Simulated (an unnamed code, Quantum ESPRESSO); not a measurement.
# GaN (Fm-3m): what a setting does to the phonons, part 3 of 4

Wanted: convergence of the phonon frequencies of GaN (Fm-3m).

Quantum ESPRESSO 7.5; DFT LDA, scalar-relativistic, plane waves, GBRV ultrasoft pseudopotentials.

So far. Step 14 (Linear response at Γ, degauss 0.02 Ry): The highest optical mode lies at 261.5 cm⁻¹, +0.2 from the run before. The relaxed cell has a = 4.184 Å (conventional setting).

## (18) Zone-centre response, degauss 0.08 Ry

It starts from a fresh copy of the ground state of step 17.

The input, ph.in:

```
phonons
 &inputph
    prefix='x',
    outdir='./tmp',
    fildyn='s.dyn',
    tr2_ph=1.0d-18,
    alpha_mix(1)=0.4,
    nmix_ph=8,
 /
0.000000000 0.000000000 0.000000000
```

Launch:

```console
$ OMP_NUM_THREADS=1 mpirun -n 4 ph.x -nk 4 -in ph.in > ph.out
```

The log of the run:

```text
[banners, grids, parts of the stress and lines that vanish by symmetry left out]
[banner, memory and clock lines left out]
Program PHONON v.7.5

[...]
Exchange-correlation= PZ
                           (   1   1   0   0   0   0   0)
[...]
kinetic-energy cut-off    =      45.0000  Ry
     charge density cut-off    =     270.0000  Ry
     convergence threshold     =      1.0E-18
[...]
Exchange-correlation= PZ
                           (   1   1   0   0   0   0   0)
[...]
q = (   0.0000000   0.0000000   0.0000000 )
     49 Sym.Ops. (with q -> -q+G )
     G cutoff =  213.7234  (   9305 G-vectors)     FFT grid: ( 30, 30, 30)
     G cutoff =  142.4822  (   5029 G-vectors)  smooth grid: ( 24, 24, 24)
     number of k points=    72  Gaussian smearing, width (Ry)=  0.0800
[...]
Mode symmetry, O_h (m-3m)  point group:
[...]
Representation #   1 modes #   1   2   3
[...]
End of self-consistent calculation
     Convergence has been achieved
     Representation #   2 modes #   4   5   6
[...]
End of self-consistent calculation
     Convergence has been achieved
[...]
q = (    0.000000000   0.000000000   0.000000000 )
[...]
freq (    1) =      -0.304455 [THz] =     -10.155521 [cm-1]
     freq (    2) =      -0.304455 [THz] =     -10.155521 [cm-1]
     freq (    3) =      -0.304455 [THz] =     -10.155521 [cm-1]
     freq (    4) =       7.958654 [THz] =     265.472118 [cm-1]
     freq (    5) =       7.958654 [THz] =     265.472118 [cm-1]
     freq (    6) =       7.958654 [THz] =     265.472118 [cm-1]
[...]
Mode symmetry, O_h (m-3m)  point group:
     freq (   1-   3) =        -10.2  [cm-1]   --> T_1u G_15  G_4- I
     freq (   4-   6) =        265.5  [cm-1]   --> T_1u G_15  G_4- I
```

## (19) The series together: degauss

No sum rule. Series, by row:

| degauss (Ry) | mode 1 (cm⁻¹) | mode 2 (cm⁻¹) | mode 3 (cm⁻¹) | mode 4 (cm⁻¹) | mode 5 (cm⁻¹) | mode 6 (cm⁻¹) | pressure (GPa) |
| --- | --- | --- | --- | --- | --- | --- | --- |
| 0.003 | -10.1 | -10.1 | -10.1 | 261.4 | 261.4 | 261.4 | -0.2 |
| 0.006 | -10.11 | -10.11 | -10.11 | 261.4 | 261.4 | 261.4 | -0.2 |
| 0.01 | -10.12 | -10.12 | -10.12 | 261.4 | 261.4 | 261.4 | -0.2 |
| 0.02 | -10.36 | -10.36 | -10.36 | 261.5 | 261.5 | 261.5 | -0.16 |
| 0.04 | -10.29 | -10.29 | -10.29 | 262.4 | 262.4 | 262.4 | 0.08 |
| 0.08 | -10.16 | -10.16 | -10.16 | 265.5 | 265.5 | 265.5 | 1.31 |

Shifts of the modes along the series. Frequency less that of the narrowest smearing, optical mode 1 against degauss:

| degauss (Ry) | frequency less that of the narrowest smearing, optical mode 1 (cm⁻¹) |
| --- | --- |
| 0.0030 | 0 |
| 0.0060 | 0 |
| 0.0100 | 0 |
| 0.0200 | 0.16 |
| 0.0400 | 1 |
| 0.0800 | 4.12 |

The optical modes lie up to 4.1 cm⁻¹ from the reference run of the series, and 0.00 cm⁻¹ in the run next to it. These are the frequencies of ph.x before the sum rule.

## (20) Ground state, cutoff 16 Ry

The input, scf.in:

```
 &control
    calculation='scf',
    prefix='x',
    outdir='./tmp',
    pseudo_dir='./pseudo',
    tprnfor=.true.,
    tstress=.true.,
 /
 &system
    ibrav=0,
    nat=2,
    ntyp=2,
    ecutwfc=16.0,
    ecutrho=96.0,
    occupations='smearing',
    smearing='gaussian',
    degauss=0.002,
 /
 &electrons
    conv_thr=1.0d-12,
    mixing_beta=0.7,
    electron_maxstep=100,
 /
ATOMIC_SPECIES
 Ga     69.7230  Ga.upf
 N      14.0070  N.upf
CELL_PARAMETERS angstrom
    -2.091751626    0.000000000    2.091751626
     0.000000000    2.091751626    2.091751626
    -2.091751626    2.091751626    0.000000000
ATOMIC_POSITIONS crystal
 Ga     0.000000000   0.000000000   0.000000000
 N      0.500000000   0.500000000   0.500000000
K_POINTS automatic
 12 12 12 0 0 0
```

Launch:

```console
$ OMP_NUM_THREADS=1 mpirun -n 4 pw.x -nk 4 -in scf.in > scf.out
```

The log of the run:

```text
[banners, grids, parts of the stress and lines that vanish by symmetry left out]
[banner, memory and clock lines left out]
Program PWSCF v.7.5

[...]
kinetic-energy cutoff     =      16.0000  Ry
     charge density cutoff     =      96.0000  Ry
     scf convergence threshold =      1.0E-12
[...]
Exchange-correlation= SLA  PZ   NOGX NOGC
                           (   1   1   0   0   0   0   0)
[...]
48 Sym. Ops., with inversion, found
[...]
number of k points=    72  Gaussian smearing, width (Ry)=  0.0020
[...]
End of self-consistent calculation
[...]
the Fermi energy is    14.9433 ev
!    total energy              =    -431.70025215 Ry
[...]
convergence has been achieved in  12 iterations
[...]
atom    1 type  1   force =    -0.00000000    0.00000000   -0.00000000
     atom    2 type  2   force =    -0.00000000    0.00000000   -0.00000000
     Total force =     0.000000     Total SCF correction =     0.000000
[...]
total   stress  (Ry/bohr**3)                   (kbar)     P=   -16582.50
[...]
XML data file, charge density, pseudopotentials, collected wavefunctions
```

## (21) Zone-centre response, cutoff 16 Ry

Energy, stress and frequencies converge at unlike rates, so the cutoff is scanned on the frequencies themselves.

It starts from a fresh copy of the ground state of step 20.

ph.in is that of step 18.

Launch:

```console
$ OMP_NUM_THREADS=1 mpirun -n 4 ph.x -nk 4 -in ph.in > ph.out
```

The log of the run:

```text
[banners, grids, parts of the stress and lines that vanish by symmetry left out]
[banner, memory and clock lines left out]
Program PHONON v.7.5

[...]
Exchange-correlation= PZ
                           (   1   1   0   0   0   0   0)
[...]
kinetic-energy cut-off    =      16.0000  Ry
     charge density cut-off    =      96.0000  Ry
     convergence threshold     =      1.0E-18
[...]
Exchange-correlation= PZ
                           (   1   1   0   0   0   0   0)
[...]
q = (   0.0000000   0.0000000   0.0000000 )
     49 Sym.Ops. (with q -> -q+G )
     G cutoff =   75.9905  (   1917 G-vectors)     FFT grid: ( 18, 18, 18)
     G cutoff =   50.6604  (   1067 G-vectors)  smooth grid: ( 15, 15, 15)
     number of k points=    72  Gaussian smearing, width (Ry)=  0.0020
[...]
Mode symmetry, O_h (m-3m)  point group:
[...]
Representation #   1 modes #   1   2   3
[...]
End of self-consistent calculation
     Convergence has been achieved
     Representation #   2 modes #   4   5   6
[...]
End of self-consistent calculation
     Convergence has been achieved
[...]
q = (    0.000000000   0.000000000   0.000000000 )
[...]
freq (    1) =      -0.102497 [THz] =      -3.418927 [cm-1]
     freq (    2) =      -0.102497 [THz] =      -3.418927 [cm-1]
     freq (    3) =      -0.102497 [THz] =      -3.418927 [cm-1]
     freq (    4) =      13.535632 [THz] =     451.500098 [cm-1]
     freq (    5) =      13.535632 [THz] =     451.500098 [cm-1]
     freq (    6) =      13.535632 [THz] =     451.500098 [cm-1]
[...]
Mode symmetry, O_h (m-3m)  point group:
     freq (   1-   3) =         -3.4  [cm-1]   --> T_1u G_15  G_4- I
     freq (   4-   6) =        451.5  [cm-1]   --> T_1u G_15  G_4- I
```

## (22) Self-consistent run for the response, cutoff 22 Ry

Changes to scf.in since step 20:

```diff
@@ -12,4 +12,4 @@
     ntyp=2,
-    ecutwfc=16.0,
-    ecutrho=96.0,
+    ecutwfc=22.0,
+    ecutrho=132.0,
     occupations='smearing',
```

Launch:

```console
$ OMP_NUM_THREADS=1 mpirun -n 4 pw.x -nk 4 -in scf.in > scf.out
```

The log of the run:

```text
[banners, grids, parts of the stress and lines that vanish by symmetry left out]
[banner, memory and clock lines left out]
Program PWSCF v.7.5

[...]
kinetic-energy cutoff     =      22.0000  Ry
     charge density cutoff     =     132.0000  Ry
     scf convergence threshold =      1.0E-12
[...]
Exchange-correlation= SLA  PZ   NOGX NOGC
                           (   1   1   0   0   0   0   0)
[...]
48 Sym. Ops., with inversion, found
[...]
number of k points=    72  Gaussian smearing, width (Ry)=  0.0020
[...]
End of self-consistent calculation
[...]
the Fermi energy is    15.2069 ev
!    total energy              =    -434.77644737 Ry
[...]
convergence has been achieved in  13 iterations
[...]
atom    1 type  1   force =     0.00000000   -0.00000000    0.00000000
     atom    2 type  2   force =    -0.00000000   -0.00000000    0.00000000
     Total force =     0.000000     Total SCF correction =     0.000000
[...]
total   stress  (Ry/bohr**3)                   (kbar)     P=    -2503.59
[...]
XML data file, charge density, pseudopotentials, collected wavefunctions
```

## (23) Zone-centre response, cutoff 22 Ry

It starts from a fresh copy of the ground state of step 22.

ph.in is that of step 21.

Launch:

```console
$ OMP_NUM_THREADS=1 mpirun -n 4 ph.x -nk 4 -in ph.in > ph.out
```

The log of the run:

```text
[banners, grids, parts of the stress and lines that vanish by symmetry left out]
[banner, memory and clock lines left out]
Program PHONON v.7.5

[...]
Exchange-correlation= PZ
                           (   1   1   0   0   0   0   0)
[...]
kinetic-energy cut-off    =      22.0000  Ry
     charge density cut-off    =     132.0000  Ry
     convergence threshold     =      1.0E-18
[...]
Exchange-correlation= PZ
                           (   1   1   0   0   0   0   0)
[...]
q = (   0.0000000   0.0000000   0.0000000 )
     49 Sym.Ops. (with q -> -q+G )
     G cutoff =  104.4870  (   3143 G-vectors)     FFT grid: ( 24, 24, 24)
     G cutoff =   69.6580  (   1759 G-vectors)  smooth grid: ( 18, 18, 18)
     number of k points=    72  Gaussian smearing, width (Ry)=  0.0020
[...]
Mode symmetry, O_h (m-3m)  point group:
[...]
Representation #   1 modes #   1   2   3
[...]
End of self-consistent calculation
     Convergence has been achieved
     Representation #   2 modes #   4   5   6
[...]
End of self-consistent calculation
     Convergence has been achieved
[...]
q = (    0.000000000   0.000000000   0.000000000 )
[...]
freq (    1) =       0.253534 [THz] =       8.456985 [cm-1]
     freq (    2) =       0.253534 [THz] =       8.456985 [cm-1]
     freq (    3) =       0.253534 [THz] =       8.456985 [cm-1]
     freq (    4) =       6.381554 [THz] =     212.865731 [cm-1]
     freq (    5) =       6.381554 [THz] =     212.865731 [cm-1]
     freq (    6) =       6.381554 [THz] =     212.865731 [cm-1]
[...]
Mode symmetry, O_h (m-3m)  point group:
     freq (   1-   3) =          8.5  [cm-1]   --> T_1u G_15  G_4- I
     freq (   4-   6) =        212.9  [cm-1]   --> T_1u G_15  G_4- I
```

## (24) Ground state, cutoff 29 Ry

Changes to scf.in since step 22:

```diff
@@ -12,4 +12,4 @@
     ntyp=2,
-    ecutwfc=22.0,
-    ecutrho=132.0,
+    ecutwfc=29.0,
+    ecutrho=174.0,
     occupations='smearing',
```

Launch:

```console
$ OMP_NUM_THREADS=1 mpirun -n 4 pw.x -nk 4 -in scf.in > scf.out
```

The log of the run:

```text
[banners, grids, parts of the stress and lines that vanish by symmetry left out]
[banner, memory and clock lines left out]
Program PWSCF v.7.5

[...]
kinetic-energy cutoff     =      29.0000  Ry
     charge density cutoff     =     174.0000  Ry
     scf convergence threshold =      1.0E-12
[...]
Exchange-correlation= SLA  PZ   NOGX NOGC
                           (   1   1   0   0   0   0   0)
[...]
48 Sym. Ops., with inversion, found
[...]
number of k points=    72  Gaussian smearing, width (Ry)=  0.0020
[...]
End of self-consistent calculation
[...]
the Fermi energy is    15.0620 ev
!    total energy              =    -435.13160557 Ry
[...]
convergence has been achieved in  11 iterations
[...]
atom    1 type  1   force =     0.00000000    0.00000000    0.00000000
     atom    2 type  2   force =     0.00000000   -0.00000000   -0.00000000
     Total force =     0.000000     Total SCF correction =     0.000000
[...]
total   stress  (Ry/bohr**3)                   (kbar)     P=     -189.79
[...]
XML data file, charge density, pseudopotentials, collected wavefunctions
```

## (25) Linear response at Γ, cutoff 29 Ry

It starts from a fresh copy of the ground state of step 24.

ph.in is that of step 23.

Launch:

```console
$ OMP_NUM_THREADS=1 mpirun -n 4 ph.x -nk 4 -in ph.in > ph.out
```

The log of the run:

```text
[banners, grids, parts of the stress and lines that vanish by symmetry left out]
[banner, memory and clock lines left out]
Program PHONON v.7.5

[...]
Exchange-correlation= PZ
                           (   1   1   0   0   0   0   0)
[...]
kinetic-energy cut-off    =      29.0000  Ry
     charge density cut-off    =     174.0000  Ry
     convergence threshold     =      1.0E-18
[...]
Exchange-correlation= PZ
                           (   1   1   0   0   0   0   0)
[...]
q = (   0.0000000   0.0000000   0.0000000 )
     49 Sym.Ops. (with q -> -q+G )
     G cutoff =  137.7328  (   4813 G-vectors)     FFT grid: ( 24, 24, 24)
     G cutoff =   91.8219  (   2637 G-vectors)  smooth grid: ( 20, 20, 20)
     number of k points=    72  Gaussian smearing, width (Ry)=  0.0020
[...]
Mode symmetry, O_h (m-3m)  point group:
[...]
Representation #   1 modes #   1   2   3
[...]
End of self-consistent calculation
     Convergence has been achieved
     Representation #   2 modes #   4   5   6
[...]
End of self-consistent calculation
     Convergence has been achieved
[...]
q = (    0.000000000   0.000000000   0.000000000 )
[...]
freq (    1) =      -0.098432 [THz] =      -3.283350 [cm-1]
     freq (    2) =      -0.098432 [THz] =      -3.283350 [cm-1]
     freq (    3) =      -0.098432 [THz] =      -3.283350 [cm-1]
     freq (    4) =       7.872157 [THz] =     262.586889 [cm-1]
     freq (    5) =       7.872157 [THz] =     262.586889 [cm-1]
     freq (    6) =       7.872157 [THz] =     262.586889 [cm-1]
[...]
Mode symmetry, O_h (m-3m)  point group:
     freq (   1-   3) =         -3.3  [cm-1]   --> T_1u G_15  G_4- I
     freq (   4-   6) =        262.6  [cm-1]   --> T_1u G_15  G_4- I
```

## (26) Self-consistent run for the response, cutoff 36 Ry

Changes to scf.in since step 24:

```diff
@@ -12,4 +12,4 @@
     ntyp=2,
-    ecutwfc=29.0,
-    ecutrho=174.0,
+    ecutwfc=36.0,
+    ecutrho=216.0,
     occupations='smearing',
```

Launch:

```console
$ OMP_NUM_THREADS=1 mpirun -n 4 pw.x -nk 4 -in scf.in > scf.out
```

The log of the run:

```text
[banners, grids, parts of the stress and lines that vanish by symmetry left out]
[banner, memory and clock lines left out]
Program PWSCF v.7.5

[...]
kinetic-energy cutoff     =      36.0000  Ry
     charge density cutoff     =     216.0000  Ry
     scf convergence threshold =      1.0E-12
[...]
Exchange-correlation= SLA  PZ   NOGX NOGC
                           (   1   1   0   0   0   0   0)
[...]
48 Sym. Ops., with inversion, found
[...]
number of k points=    72  Gaussian smearing, width (Ry)=  0.0020
[...]
End of self-consistent calculation
[...]
the Fermi energy is    15.0698 ev
!    total energy              =    -435.14836533 Ry
[...]
convergence has been achieved in  12 iterations
[...]
atom    1 type  1   force =    -0.00000000   -0.00000000   -0.00000000
     atom    2 type  2   force =    -0.00000000   -0.00000000    0.00000000
     Total force =     0.000000     Total SCF correction =     0.000000
[...]
total   stress  (Ry/bohr**3)                   (kbar)     P=       -0.15
[...]
XML data file, charge density, pseudopotentials, collected wavefunctions
```

## (27) Zone-centre response, cutoff 36 Ry

It starts from a fresh copy of the ground state of step 26.

ph.in is that of step 25.

Launch:

```console
$ OMP_NUM_THREADS=1 mpirun -n 4 ph.x -nk 4 -in ph.in > ph.out
```

The log of the run:

```text
[banners, grids, parts of the stress and lines that vanish by symmetry left out]
[banner, memory and clock lines left out]
Program PHONON v.7.5

[...]
Exchange-correlation= PZ
                           (   1   1   0   0   0   0   0)
[...]
kinetic-energy cut-off    =      36.0000  Ry
     charge density cut-off    =     216.0000  Ry
     convergence threshold     =      1.0E-18
[...]
Exchange-correlation= PZ
                           (   1   1   0   0   0   0   0)
[...]
q = (   0.0000000   0.0000000   0.0000000 )
     49 Sym.Ops. (with q -> -q+G )
     G cutoff =  170.9787  (   6615 G-vectors)     FFT grid: ( 27, 27, 27)
     G cutoff =  113.9858  (   3647 G-vectors)  smooth grid: ( 24, 24, 24)
     number of k points=    72  Gaussian smearing, width (Ry)=  0.0020
[...]
Mode symmetry, O_h (m-3m)  point group:
[...]
Representation #   1 modes #   1   2   3
[...]
End of self-consistent calculation
     Convergence has been achieved
     Representation #   2 modes #   4   5   6
[...]
End of self-consistent calculation
     Convergence has been achieved
[...]
q = (    0.000000000   0.000000000   0.000000000 )
[...]
freq (    1) =      -0.341208 [THz] =     -11.381490 [cm-1]
     freq (    2) =      -0.341208 [THz] =     -11.381490 [cm-1]
     freq (    3) =      -0.341208 [THz] =     -11.381490 [cm-1]
     freq (    4) =       7.811767 [THz] =     260.572515 [cm-1]
     freq (    5) =       7.811767 [THz] =     260.572515 [cm-1]
     freq (    6) =       7.811767 [THz] =     260.572515 [cm-1]
[...]
Mode symmetry, O_h (m-3m)  point group:
     freq (   1-   3) =        -11.4  [cm-1]   --> T_1u G_15  G_4- I
     freq (   4-   6) =        260.6  [cm-1]   --> T_1u G_15  G_4- I
```

The highest optical mode lies at 260.6 cm⁻¹, -2.0 from the run before.

## (28) Linear response at Γ, cutoff 45 Ry

It starts from a fresh copy of the ground state of step 4.

ph.in is that of step 27.

The log of the run:

```text
[banners, grids, parts of the stress and lines that vanish by symmetry left out]
[banner, memory and clock lines left out]
Program PHONON v.7.5

[...]
Exchange-correlation= PZ
                           (   1   1   0   0   0   0   0)
[...]
kinetic-energy cut-off    =      45.0000  Ry
     charge density cut-off    =     270.0000  Ry
     convergence threshold     =      1.0E-18
[...]
Exchange-correlation= PZ
                           (   1   1   0   0   0   0   0)
[...]
q = (   0.0000000   0.0000000   0.0000000 )
     49 Sym.Ops. (with q -> -q+G )
     G cutoff =  213.7234  (   9305 G-vectors)     FFT grid: ( 30, 30, 30)
     G cutoff =  142.4822  (   5029 G-vectors)  smooth grid: ( 24, 24, 24)
     number of k points=    72  Gaussian smearing, width (Ry)=  0.0020
[...]
Mode symmetry, O_h (m-3m)  point group:
[...]
Representation #   1 modes #   1   2   3
[...]
End of self-consistent calculation
     Convergence has been achieved
     Representation #   2 modes #   4   5   6
[...]
End of self-consistent calculation
     Convergence has been achieved
[...]
q = (    0.000000000   0.000000000   0.000000000 )
[...]
freq (    1) =      -0.301970 [THz] =     -10.072636 [cm-1]
     freq (    2) =      -0.301970 [THz] =     -10.072636 [cm-1]
     freq (    3) =      -0.301970 [THz] =     -10.072636 [cm-1]
     freq (    4) =       7.835119 [THz] =     261.351440 [cm-1]
     freq (    5) =       7.835119 [THz] =     261.351440 [cm-1]
     freq (    6) =       7.835119 [THz] =     261.351440 [cm-1]
[...]
Mode symmetry, O_h (m-3m)  point group:
     freq (   1-   3) =        -10.1  [cm-1]   --> T_1u G_15  G_4- I
     freq (   4-   6) =        261.4  [cm-1]   --> T_1u G_15  G_4- I
```

The highest optical mode lies at 261.4 cm⁻¹, +0.8 from the run before.

## (29) Ground state, cutoff 56 Ry

Changes to scf.in since step 26:

```diff
@@ -12,4 +12,4 @@
     ntyp=2,
-    ecutwfc=36.0,
-    ecutrho=216.0,
+    ecutwfc=56.0,
+    ecutrho=336.0,
     occupations='smearing',
```

Launch:

```console
$ OMP_NUM_THREADS=1 mpirun -n 4 pw.x -nk 4 -in scf.in > scf.out
```

The log of the run:

```text
[banners, grids, parts of the stress and lines that vanish by symmetry left out]
[banner, memory and clock lines left out]
Program PWSCF v.7.5

[...]
kinetic-energy cutoff     =      56.0000  Ry
     charge density cutoff     =     336.0000  Ry
     scf convergence threshold =      1.0E-12
[...]
Exchange-correlation= SLA  PZ   NOGX NOGC
                           (   1   1   0   0   0   0   0)
[...]
48 Sym. Ops., with inversion, found
[...]
number of k points=    72  Gaussian smearing, width (Ry)=  0.0020
[...]
End of self-consistent calculation
[...]
the Fermi energy is    15.0629 ev
!    total energy              =    -435.15304683 Ry
[...]
convergence has been achieved in  12 iterations
[...]
atom    1 type  1   force =     0.00000000   -0.00000000   -0.00000000
     atom    2 type  2   force =     0.00000000    0.00000000    0.00000000
     Total force =     0.000000     Total SCF correction =     0.000000
[...]
total   stress  (Ry/bohr**3)                   (kbar)     P=        6.32
[...]
XML data file, charge density, pseudopotentials, collected wavefunctions
```

(Part 3 of 4 ends here.)

[Host names and launcher messages were left out of these logs when they were recorded.]

[Logs are printed without paths, hosts, clocks, repeated set-up lines and the standing remarks that a program may print on its own settings, such as how far it seeks lower states.]

[Hosts, paths, dates, database ids (printed as entryN), source tags and the programs' standing remarks are cut or masked in the printed files.]
